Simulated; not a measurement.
# LaSe (Fm-3m): from the cell to its phonons

Wanted: phonon frequencies of LaSe (Fm-3m) and what follows from them.

Program: an electronic-structure code. Level of theory: DFT PBEsol, scalar-relativistic, plane waves, PAW; PAW set soft_1. Results are calculated unless marked as measured.

## Step 1: The structure

It takes space group Fm-3m (No. 225, cubic). The conventional cell has a = 6.060 Å, b = 6.060 Å, c = 6.060 Å, α = 90.00°, β = 90.00°, γ = 90.00°. La has 6 Se at 3.03 Å nearest. Se has 6 La at 3.03 Å nearest. Farther neighbours and most contacts between anions are not listed.

## Step 2: Relaxation

Harmonic phonons are second derivatives at a point where the forces vanish, and they are wanted at zero stress, so atoms and cell are relaxed first.

Input file input.yaml:

```yaml
crystal:
  lattice:
    - [0.0, 3.03, 3.03]
    - [3.03, 0.0, 3.03]
    - [3.03, 3.03, 0.0]
  atoms:
    - { symbol: La, position: [0.0, 0.0, 0.0] }
    - { symbol: Se, position: [0.5, 0.5, 0.5] }
kpoints:
  mp_grid: { grid: [12, 12, 12] }
hamiltonian:
  xc: pbesol
  pseudopotentials: { kind: paw, paw: { folder: soft_1 }, xc_functional: pbe }
scf:
  occupations: { method: gaussian, width: 0.1 }
output:
  forces: true
  stress: true
  eigenvalues: true
  write_density: true
  write_potential: true
  elf: true
  volumetric_format: npy
relax:
  adjacent_minimum: "off"
  f_tol: 0.005
  max_steps: 80
  cell: { stress_tol: 0.05 }
```

Launch:

```bash
> dft run input.yaml --threads 4 --pin off --max-ram 10240MiB --backend cpu --events-out ev --progress --plain --runs-dir out
```

Numbers of over 12 decimals in the logs are rounded to 6 here.

Log:

```text
Engine: dft, aarch64-unknown-linux-gnu
Pseudopotentials: kind: paw
Pseudopotential: La, paw, valence charge 11, recommended cutoff 420 eV (normal), soft_1/La.paw
Pseudopotential: Se, paw, valence charge 16, recommended cutoff 420 eV (normal), soft_1/Se.paw
Functional definition: PBEsol
  exchange = pbesol_x
  correlation = pbesol_c
Crystal: 2 atoms, lattice volume = 55.636 Å³
Basis set: ecut = 420 eV, 1067 PW (Γ), exchange–correlation on 60×60×60 points (8 copies of the dense FFT grid, shifted against one another)
Bands: 18, of which v1, the nominal top of the filled ones, is band 14 counted from 1 (13 counted from 0)
Symmetry: 48 space group operations
Space group: Fm-3m (ITA 225), of the structure as read, at distance tolerance 3.8e-5 Å
k-points: 72 of 1728
Non-local potential: La, projectors of the file, l = 0: 3, l = 1: 2, l = 2: 2, l = 3: 3
Non-local potential: Se, projectors of the file, l = 0: 2, l = 1: 2, l = 2: 3, l = 3: 1
PAW form: soft (Blöchl's): semilocal exchange-correlation on the pseudo side does not see the compensation charge
PAW frozen core: La, regenerated for the run's functional, and the local potential with it (the file was generated under x = pbe(κ = 0.804, μ = 0.219515), c = pbe(β = 0.066725))
PAW frozen core: Se, regenerated for the run's functional, and the local potential with it (the file was generated under x = pbe(κ = 0.804, μ = 0.219515), c = pbe(β = 0.066725))
PAW one-centre angular grid: La, 590 points (default); XC on 64 Gauss nodes
PAW one-centre angular grid: Se, 590 points (default); XC on 64 Gauss nodes
Initial density: superposition of atomic densities (chi_scale 0.1, normalization cell, long waves kept (reshape's long-wave potential 0.00 eV rms))
Initial wavefunctions: pseudopotential atomic-orbital guess
Functional: x = pbesol(κ = 0.804, μ = 0.123457), c = pbesol(β = 0.046)
SCF iter   1: F=—  HF=-11591.023931 eV  |F-HF|=—  |Δ(HF+E_count)|=         —  Δρ=6.40e-2  dr2=4.65e0  ethr=3.10e-3  ⟨swp⟩=4.0  Hψ=4769  notcnv=0
preconditioner: auto → Kerker (q_TF=auto, 2.419 Å⁻¹)  [metal: Δε(μ)=0.021 eV  Ē_g=10.317 eV  σ=0.100 eV  W_gap=0.12  n_scr=14 (ndim 8)  ℏωp=19.3 eV  f_vac=0.000  D(μ)=2.27/eV (n_scr^D=14)]
SCF iter   2: F=—  HF=-11589.957735 eV  |F-HF|=—  |Δ(HF+E_count)|=    1.07e0  Δρ=2.69e-2  dr2=5.08e-1  ethr=3.10e-3  ⟨swp⟩=4.3  Hψ=3758  notcnv=0
SCF iter   3: F=—  HF=-11589.780273 eV  |F-HF|=—  |Δ(HF+E_count)|=   1.77e-1  Δρ=1.29e-2  dr2=1.00e-1  ethr=1.88e-3  ⟨swp⟩=2.8  Hψ=2143  notcnv=0
SCF iter   4: F=—  HF=-11589.742047 eV  |F-HF|=—  |Δ(HF+E_count)|=   3.82e-2  Δρ=2.12e-3  dr2=3.39e-3  ethr=3.71e-4  ⟨swp⟩=2.9  Hψ=2362  notcnv=0
SCF iter   5: F=—  HF=-11589.742039 eV  |F-HF|=—  |Δ(HF+E_count)|=   8.54e-6  Δρ=8.77e-4  dr2=7.35e-4  ethr=1.25e-5  ⟨swp⟩=2.0  Hψ=2564  notcnv=0
SCF iter   6: F=—  HF=-11589.741783 eV  |F-HF|=—  |Δ(HF+E_count)|=   2.56e-4  Δρ=3.29e-4  dr2=8.68e-5  ethr=2.72e-6  ⟨swp⟩=2.0  Hψ=2254  notcnv=0
SCF iter   7: F=—  HF=-11589.741780 eV  |F-HF|=—  |Δ(HF+E_count)|=   2.20e-6  Δρ=6.26e-5  dr2=3.23e-6  ethr=3.21e-7  ⟨swp⟩=2.5  Hψ=2067  notcnv=0
SCF iter   8: F=—  HF=-11589.741780 eV  |F-HF|=—  |Δ(HF+E_count)|=   5.65e-7  Δρ=1.48e-5  dr2=1.25e-7  ethr=1.20e-8  ⟨swp⟩=2.0  Hψ=2268  notcnv=0
SCF iter   9: F=-11589.741780 eV  HF=-11589.741780 eV  |F-HF|=4.34e-9  |Δ(HF+E_count)|=   5.07e-8  Δρ=3.02e-6  dr2=5.35e-9  ethr=3.70e-10  ⟨swp⟩=9.4  Hψ=10060  notcnv=0
SCF 1 converged in 9 iterations: F = -11589.741780 eV  dr2 = 5.35e-9
  Residual-converged pass: ⟨swp⟩=1.0  Hψ=1585  notcnv=0  max |occ|·‖R‖ = 7.0e-9 eV (tolerance 1.0e-8 eV)  dr2=5.35e-9  dr2_onsite=7.75e-10  max |Δocc| = 2.5e-10
  greatest PAW one-centre occupation: 1.000 electrons in one spin orbital (limit 2), on the Se atom at site 1 (counted from 0), in its partial waves of l = 2
relax step   1: F+E_penalty+E_count = -11589.74177979 eV  Δ(F+E_penalty+E_count) = +0.000e0 eV  max|allowed force component| = 2.577e-29 eV/Å  Δτ_max = 0.0000 Å  P = -1.503 GPa  Ω = 55.636 Å³  (9 SCF iters, dr2 threshold 1.00e-7 eV, accepted)
Crystal: 2 atoms, lattice volume = 53.324 Å³
Basis set: ecut = 420 eV, 1037 PW (Γ), exchange–correlation on 60×60×60 points (8 copies of the dense FFT grid, shifted against one another)
Initial density: handed on by an earlier stage of this run
Initial wavefunctions: those handed on with the density
iter 1 solved again at ethr=1.21e-5 eV; its pass at ethr=3.10e-3 eV (dr2=3.27e-3 eV) is discarded
SCF iter   1: F=—  HF=-11589.742057 eV  |F-HF|=—  |Δ(HF+E_count)|=         —  Δρ=1.90e-3  dr2=3.38e-3  ethr=1.21e-5  ⟨swp⟩=2.0  Hψ=9773  notcnv=0
preconditioner: auto → Kerker (q_TF=auto, 2.436 Å⁻¹)  [metal: Δε(μ)=0.026 eV  Ē_g=11.644 eV  σ=0.100 eV  W_gap=0.14  n_scr=14 (ndim 8)  ℏωp=19.7 eV  f_vac=0.000  D(μ)=1.01/eV (n_scr^D=8)]
SCF iter   2: F=—  HF=-11589.741140 eV  |F-HF|=—  |Δ(HF+E_count)|=   9.17e-4  Δρ=1.06e-3  dr2=8.97e-4  ethr=1.21e-5  ⟨swp⟩=2.0  Hψ=1533  notcnv=0
SCF iter   3: F=—  HF=-11589.740809 eV  |F-HF|=—  |Δ(HF+E_count)|=   3.31e-4  Δρ=2.43e-4  dr2=3.72e-5  ethr=3.32e-6  ⟨swp⟩=2.0  Hψ=2269  notcnv=0
SCF iter   4: F=—  HF=-11589.740791 eV  |F-HF|=—  |Δ(HF+E_count)|=   1.81e-5  Δρ=1.17e-4  dr2=9.19e-6  ethr=1.38e-7  ⟨swp⟩=2.0  Hψ=2276  notcnv=0
SCF iter   5: F=—  HF=-11589.740790 eV  |F-HF|=—  |Δ(HF+E_count)|=   6.02e-7  Δρ=3.88e-5  dr2=1.31e-6  ethr=3.40e-8  ⟨swp⟩=2.0  Hψ=2287  notcnv=0
SCF iter   6: F=-11589.740790 eV  HF=-11589.740790 eV  |F-HF|=2.34e-8  |Δ(HF+E_count)|=   1.79e-7  Δρ=9.29e-6  dr2=6.01e-8  ethr=7.41e-10  ⟨swp⟩=10.9  Hψ=11051  notcnv=0
SCF 2 converged in 6 iterations: F = -11589.740790 eV  dr2 = 6.01e-8
  Residual-converged pass: ⟨swp⟩=1.0  Hψ=1586  notcnv=0  max |occ|·‖R‖ = 7.0e-9 eV (tolerance 1.0e-8 eV)  dr2=6.01e-8  dr2_onsite=5.31e-8  max |Δocc| = 2.2e-10
relax step   2: F+E_penalty+E_count = -11589.74078996 eV  Δ(F+E_penalty+E_count) = +9.898e-4 eV  max|allowed force component| = 9.861e-30 eV/Å  Δτ_max = 0.0000 Å  P = +1.790 GPa  Ω = 53.324 Å³  energy of the carried Pulay correction = +1.493e-4 eV  (6 SCF iters, dr2 threshold 2.00e-7 eV, rejected (line search))
Crystal: 2 atoms, lattice volume = 54.557 Å³
iter 1 solved again at ethr=3.66e-6 eV; its pass at ethr=3.10e-3 eV (dr2=9.89e-4 eV) is discarded
SCF iter   1: F=—  HF=-11589.747593 eV  |F-HF|=—  |Δ(HF+E_count)|=         —  Δρ=1.03e-3  dr2=1.03e-3  ethr=3.66e-6  ⟨swp⟩=2.0  Hψ=9861  notcnv=0
preconditioner: auto → Kerker (q_TF=auto, 2.426 Å⁻¹)  [metal: Δε(μ)=0.034 eV  Ē_g=11.625 eV  σ=0.100 eV  W_gap=0.19  n_scr=14 (ndim 8)  ℏωp=19.5 eV  f_vac=0.000  D(μ)=1.04/eV (n_scr^D=8)]
SCF iter   2: F=—  HF=-11589.747315 eV  |F-HF|=—  |Δ(HF+E_count)|=   2.78e-4  Δρ=5.72e-4  dr2=2.70e-4  ethr=3.66e-6  ⟨swp⟩=2.0  Hψ=1533  notcnv=0
SCF iter   3: F=—  HF=-11589.747216 eV  |F-HF|=—  |Δ(HF+E_count)|=   9.91e-5  Δρ=1.31e-4  dr2=1.10e-5  ethr=9.98e-7  ⟨swp⟩=2.0  Hψ=2266  notcnv=0
SCF iter   4: F=—  HF=-11589.747211 eV  |F-HF|=—  |Δ(HF+E_count)|=   5.20e-6  Δρ=6.24e-5  dr2=2.73e-6  ethr=4.07e-8  ⟨swp⟩=2.0  Hψ=2270  notcnv=0
SCF iter   5: F=—  HF=-11589.747210 eV  |F-HF|=—  |Δ(HF+E_count)|=   2.69e-7  Δρ=2.10e-5  dr2=3.95e-7  ethr=1.01e-8  ⟨swp⟩=2.0  Hψ=2276  notcnv=0
SCF iter   6: F=—  HF=-11589.747210 eV  |F-HF|=—  |Δ(HF+E_count)|=   5.38e-8  Δρ=5.06e-6  dr2=1.87e-8  ethr=1.46e-9  ⟨swp⟩=2.5  Hψ=2300  notcnv=0
SCF iter   7: F=—  HF=-11589.747210 eV  |F-HF|=—  |Δ(HF+E_count)|=   1.43e-9  Δρ=9.93e-7  dr2=5.70e-10  ethr=6.92e-11  ⟨swp⟩=2.0  Hψ=2256  notcnv=0
SCF iter   8: F=—  HF=-11589.747210 eV  |F-HF|=—  |Δ(HF+E_count)|=  1.20e-10  Δρ=1.44e-7  dr2=1.14e-11  ethr=1.00e-12  ⟨swp⟩=5.1  Hψ=7312  notcnv=0
SCF iter   9: F=-11589.747210 eV  HF=-11589.747210 eV  |F-HF|=3.64e-12  |Δ(HF+E_count)|=  3.64e-12  Δρ=2.66e-8  dr2=3.35e-13  ethr=1.00e-12  ⟨swp⟩=5.9  Hψ=5740  notcnv=0
SCF 3 converged in 9 iterations: F = -11589.747210 eV  dr2 = 3.35e-13
relax step   3: F+E_penalty+E_count = -11589.74721031 eV  Δ(F+E_penalty+E_count) = -5.431e-3 eV  max|allowed force component| = 2.136e-30 eV/Å  Δτ_max = 0.0000 Å  P = -0.061 GPa  Ω = 54.557 Å³  energy of the carried Pulay correction = +6.895e-5 eV  (9 SCF iters, accepted)
[...]
relax step   4: F+E_penalty+E_count = -11589.74722154 eV  Δ(F+E_penalty+E_count) = -1.123e-5 eV  max|allowed force component| = 2.708e-29 eV/Å  Δτ_max = 0.0000 Å  P = +0.002 GPa  Ω = 54.512 Å³  energy of the carried Pulay correction = +7.185e-5 eV  (4 SCF iters, dr2 threshold 9.44e-9 eV, accepted)
Initial wavefunctions: pseudopotential atomic-orbital guess (no wavefunctions were taken with the density)
iter 1 solved again at ethr=4.01e-8 eV; its pass at ethr=3.10e-3 eV (dr2=1.08e-5 eV) is discarded
SCF iter   1: F=—  HF=-11589.747153 eV  |F-HF|=—  |Δ(HF+E_count)|=         —  Δρ=7.45e-6  dr2=8.41e-9  ethr=4.01e-8  ⟨swp⟩=3.8  Hψ=9665  notcnv=0
preconditioner: auto → Kerker (q_TF=auto, 2.427 Å⁻¹)  [metal: Δε(μ)=0.032 eV  Ē_g=11.616 eV  σ=0.100 eV  W_gap=0.18  n_scr=14 (ndim 8)  ℏωp=19.5 eV  f_vac=0.000  D(μ)=1.04/eV (n_scr^D=8)]
SCF iter   2: F=—  HF=-11589.747153 eV  |F-HF|=—  |Δ(HF+E_count)|=   7.72e-7  Δρ=4.65e-6  dr2=5.80e-9  ethr=3.11e-11  ⟨swp⟩=3.0  Hψ=2584  notcnv=0
SCF iter   3: F=—  HF=-11589.747153 eV  |F-HF|=—  |Δ(HF+E_count)|=   1.83e-9  Δρ=1.81e-6  dr2=1.13e-9  ethr=2.15e-11  ⟨swp⟩=1.9  Hψ=1611  notcnv=0
SCF iter   4: F=—  HF=-11589.747153 eV  |F-HF|=—  |Δ(HF+E_count)|=  2.00e-10  Δρ=3.27e-7  dr2=7.28e-11  ethr=4.20e-12  ⟨swp⟩=2.6  Hψ=2261  notcnv=0
SCF iter   5: F=-11589.747153 eV  HF=-11589.747153 eV  |F-HF|=0.00e0  |Δ(HF+E_count)|=  1.46e-11  Δρ=9.39e-8  dr2=8.39e-12  ethr=1.00e-12  ⟨swp⟩=6.8  Hψ=6094  notcnv=0
SCF 5 converged in 5 iterations: F = -11589.747153 eV  dr2 = 8.39e-12
relax step   5: F+E_penalty+E_count = -11589.74715253 eV  Δ(F+E_penalty+E_count) = +6.901e-5 eV  max|allowed force component| = 1.630e-29 eV/Å  Δτ_max = 0.0000 Å  P = +0.002 GPa  Ω = 54.512 Å³  stress off target by 1.78e-3 GPa  SCF on the basis re-selected at this cell (its energy is not comparable with the rows above)  (5 SCF iters)
basis re-selected at this cell: Δ(F+E_penalty+E_count) = +6.901e-5 eV, ΔP = -0.001 GPa vs the last step (what re-selecting the basis moved, of the pressure what is left beyond the Pulay correction that the steps carried, after the strain that the cell walked since its last selection, with what the two solves' SCF thresholds leave and, on support functions, any second-order correction that the steps lacked; it is no m [...]
SCF converged after 5 iterations
Free energy (F): -11589.747153 eV
Harris-Foulkes:  -11589.747153 eV  (|F-HF|=0.00e0)
Internal energy: -11589.741940 eV  (E = F + TS)
E sigma→0 (E₀):  -11589.744546 eV
Entropy (-TS):   -0.005212 eV (-2.606 meV/atom)
Fermi energy:    12.077842 eV
--- Per-component energies (eV) ---
  E_band       = -379.168171
  E_kinetic    = 299.103252
  E_local      = -2999.413291  (includes V_loc(G=0)·N_el)
  E_nonlocal   = -263.235149
  E_hartree    = 1543.090625
  E_xc         = -227.862691
  E_vxc        = -236.991895  (∫ρ·V_xc dr)
  E_paw        = -7416.122414  (= ΣΔE_a)
  E_vpaw       = -264.811888  (= ΣTr[D̂ρ^β])
  E_aug_tail   = -0.000368  (compensation charges beyond the density's cutoff)
  E_ewald      = -2526.479394
  E_core_change = 1.177488  (= ΣΔE_core)
  E_smearing   = -0.005212  (= −TS)
  E_closure    = 0.000000  (closes the sum)
  Σ components = -11589.747153   (vs F -11589.747153, Δ=0.00e0)
--- Forces (eV/Å), atoms counted from 1 ---
  atom   1  La    -0.00000000     0.00000000     0.00000000
  atom   2  Se    -0.00000000     0.00000000     0.00000000
  max |Σ_I F_I| component: 4.73e-29 eV/Å
--- Stress (GPa, compression-positive) ---
        0.001776       0.000000      -0.000000
       -0.000000       0.001776      -0.000000
       -0.000000       0.000000       0.001776
  P = ⅓ Tr σ = 0.0018 GPa (0.018 kbar)
--- Band table (eV; the first three rows and the last of 72) ---
  k-point 0: bands = [... 10 lower, 9.1711, 9.1711, 9.1711, 12.1853, 12.1853, 12.1853, 13.1173, 13.1173]
  k-point 1: bands = [... 10 lower, 8.8718, 9.0053, 9.0053, 12.1606, 12.2837, 12.2837, 13.2807, 13.2807]
  k-point 2: bands = [... 10 lower, 8.2158, 8.6262, 8.6262, 12.1545, 12.5479, 12.5479, 13.5461, 13.5461]
  k-point 71: bands = [... 10 lower, 7.5582, 8.4094, 8.4094, 12.5454, 12.5454, 13.6708, 13.6708, 13.7354]
--- Relaxed structure (4 steps of the walk, 3 accepted, 1 SCFs on fresh bases) ---
  F+E_penalty+E_count = -11589.74715253 eV   max|allowed force component| = 1.630e-29 eV/Å   (the final SCF, on the basis selected at the relaxed cell)
  cell:  # Å, volume = 54.5116 Å³
    - [0, 3.009444, 3.009444]
    - [3.009444, 0, 3.009444]
    - [3.009444, 3.009444, 0]
  atoms:
    - { symbol: La, position: [0, 0, 0] }
    - { symbol: Se, position: [0.500000, 0.500000, 0.500000] }
```

Wall time 5.5 s (4 threads of Arm Neoverse V2, shared host); peak memory 0.42 GiB; 20 s of CPU time.

Step by step:

| step | energy less that of the first step (eV) | largest force component (eV/Å) | pressure (GPa) | volume (Å³) |
| --- | --- | --- | --- | --- |
| 1 | 0.0000 | 0.0000 | -1.50 | 55.64 |
| 2 | 0.0010 | 0.0000 | 1.79 | 53.32 |
| 3 | -0.0054 | 0.0000 | -0.06 | 54.56 |
| 4 | -0.0054 | 0.0000 | 0.00 | 54.51 |
| 5* | -0.0054 | 0.0000 | 0.00 | 54.51 |

Relaxation steps marked * repeat the geometry before them on a plane-wave basis chosen anew for their cell, so energy and pressure can jump there. Relaxation step 2 was tried and not accepted.

The run keeps the 48 symmetry operations that it works with, so distortions that break them were not tested.

| conventional cell, symmetrised | before | after | change |
| --- | --- | --- | --- |
| a (Å) | 6.060 | 6.019 | -0.7 % |
| b (Å) | 6.060 | 6.019 | -0.7 % |
| c (Å) | 6.060 | 6.019 | -0.7 % |
| volume (Å³/atom) | 27.82 | 27.26 | -2.0 % |

Final coordinates:

```xyz
2
Lattice="0.0000 3.0094 3.0094 3.0094 0.0000 3.0094 3.0094 3.0094 0.0000" Properties=species:S:1:pos:R:3 pbc="T T T"
La    0.0000    0.0000    0.0000
Se    3.0094    3.0094    3.0094
```

This step gave:

| Property | Result |
| --- | --- |
| pressure | 0.001776 GPa |
| volume per atom | 27.26 Å³ |
| gap on the k-mesh | 0 eV |

ELF in the ac plane of the conventional cell at fractional y = 0.000, with atoms of La and Se within 0.2 Å of it. It is the smooth field of the valence electrons, not physical close to the nuclei.

Ten even steps from '_' (0.09) to '@' (0.79), each cell a mean:
```
::##@@==::##@@**::==%%@@==::%%@@==
%%@@%%::..**@@@@##%%@@%%==..**@@@@
%%##==__..++%%@@@@@@%%**::__::**%%
::..______::--========::..____..::
====--..______..::::..____..::====
@@@@%%++..__==##%%##++::__::**%%@@
%%@@@@**..--%%@@%%@@@@++..==%%@@%%
::**@@##::++@@##::==@@##::==@@%%==
__++@@##::++@@++__::%%%%::==@@##::
++%%@@##::==@@%%++##@@##..==@@@@**
@@@@@@**....**@@@@@@%%==__--%%@@@@
####**--____..==++++--____::++**##
::::..______..::::::....____....::
++==..____--**######**++..____::==
@@@@**....**@@@@@@@@@@%%--__==%%@@
++%%@@==::##@@%%++**@@@@==..##@@##
__++@@++::##@@++__::%%@@==::%%%%::
```
Columns run along a (6.0 Å), rows up along c (6.0 Å), edges of the conventional cell, whose origin can differ from the input's. Atoms in or near the plane, at fractional coordinates: La at (0.00, 0.00), La at (0.50, 0.50), Se at (0.50, 0.00), Se at (0.00, 0.50).

Electrostatic potential energy in the ac plane of the conventional cell at fractional y = 0.000, with atoms of La and Se within 0.2 Å of it. With pseudopotentials it is smooth inside the atoms' cores, unlike the true potential.

Values in eV, 9 rows by 16 columns, each cell a mean:
```
-20 -26 -12   5  10   6  -5   2   5  -3   0  10   8  -3 -23 -23
 -6   0   6  11  13  12   9   5   4   7  11  13  12   9   3  -4
  7  10  12  13  13  11   7   3   2   5   9  12  13  13  11   8
  0  -4   4  11   9   0 -17 -25 -24 -23  -7   6  11   8  -2  -2
 15   2  -4   8   7  -8 -28 -14  -5 -26 -19   3   9   3  -5  12
 -3  -1   7  12  10   3 -10 -21 -22 -16  -2   8  12  10   2  -3
  8  10  12  13  13  12   9   7   6   8  11  13  13  12  11   9
-15  -8   3  10  12  12   6   0  -1   3  10  12  11   6  -3 -13
-11 -26 -16   3  10   4  -6   8  11  -1  -2   9   7  -6 -26 -18
```
Columns run along a (6.0 Å; values clipped at the 3rd and 97th percentile), rows up along c (6.0 Å), edges of the conventional cell, whose origin can differ from the input's. Atoms in or near the plane, at fractional coordinates: La at (0.00, 0.00), La at (0.50, 0.50), Se at (0.50, 0.00), Se at (0.00, 0.50).

Valence density in the ac plane of the conventional cell at fractional y = 0.000, with atoms of La and Se within 0.2 Å of it. It is the smooth field of the valence electrons, not physical close to the nuclei.

Ten steps, logarithmic in the rise over the least value, from '_' (0 e/Å³) to '@' (45 e/Å³), each cell a mean:
```
----::..__..::++%%##--..____::----
--::..______..::==--::..____..::--
::..__________........________..::
__________________________________
__________________________________
....__________..::....________....
--::..______..::----::..____..::--
%%++::..__..::--------..____..--##
@@**::..__..::--------::____..==%%
**==..____..::------::..____..::++
::....______..::::::..________..::
..____________......____________..
__________________________________
....____________....____________..
::::..______....::::..________..::
----::..____..==**++::..____..::--
----::..__..::**@@%%--..____::----
```
Columns run along a (6.0 Å), rows up along c (6.0 Å), edges of the conventional cell, whose origin can differ from the input's. Atoms in or near the plane, at fractional coordinates: La at (0.00, 0.00), La at (0.50, 0.50), Se at (0.50, 0.00), Se at (0.00, 0.50).

In this step the volume went from 27.82 to 27.26 Å³/atom.

## Step 3: Tight relaxation

Phonons need a cell at rest on their own settings, so the relaxation is repeated with tight tolerances on forces and stress on the k mesh and occupations of the first response run.

input.yaml, the sections that differ from step 2:

```yaml
crystal:
  lattice:
    - [0.0, 3.0094435535, 3.0094435535]
    - [3.0094435535, 0.0, 3.0094435535]
    - [3.0094435535, 3.0094435535, 0.0]
  atoms:
    - { symbol: La, position: [0.0, 0.0, 0.0] }
    - { symbol: Se, position: [0.5, 0.5, 0.5] }
scf:
  occupations: { method: methfessel_paxton, width: 0.2 }
output:
  forces: true
  stress: true
  eigenvalues: true
relax:
  adjacent_minimum: "off"
  f_tol: 0.001
  max_steps: 60
  cell: { stress_tol: 0.01 }
# kpoints, hamiltonian: as in step 2
```

Log:

```text
[...]
Crystal: 2 atoms, lattice volume = 54.512 Å³
Basis set: ecut = 420 eV, 1067 PW (Γ), exchange–correlation on 60×60×60 points (8 copies of the dense FFT grid, shifted against one another)
Bands: 18, of which v1, the nominal top of the filled ones, is band 14 counted from 1 (13 counted from 0)
Symmetry: 48 space group operations
[...]
k-points: 72 of 1728
[...]
k-point 71: bands = [... 10 lower, 7.5598, 8.4113, 8.4113, 12.5466, 12.5466, 13.6710, 13.6710, 13.7356]
--- Relaxed structure (3 steps of the walk, 2 accepted, 1 SCFs on fresh bases) ---
[...]
cell:  # Å, volume = 54.5034 Å³
    - [0, 3.009294, 3.009294]
    - [3.009294, 0, 3.009294]
    - [3.009294, 3.009294, 0]
  atoms:
    - { symbol: La, position: [0, 0, 0] }
    - { symbol: Se, position: [0.5, 0.5, 0.5] }
[key lines of the parts left out:]
SCF converged after 4 iterations
Free energy (F): -11589.744098 eV
Fermi energy:    12.072144 eV
P = ⅓ Tr σ = 0.0000 GPa (0.000 kbar)
```

Elapsed: 4.1 s, on 4 threads; peak memory 0.41 GiB.

Little changed from the start: no atom moved by 0.005 Å and no cell edge by 0.1 %.

Numbers from this step:

- pressure: 8.10e-6 GPa
- volume per atom: 27.25 Å³

The forces vanish by symmetry and the pressure is 0.000 GPa, within the tolerances set. The cell now holds 27.25 Å³/atom.

(Continued in part 2 of 2.)

[Logs are printed without paths, hosts, clocks, repeated set-up lines and the standing remarks that a program may print on its own settings, such as how far it seeks lower states.]

[Hosts, paths, dates, database ids (printed as entryN), source tags and the programs' standing remarks are cut or masked in the printed files.]
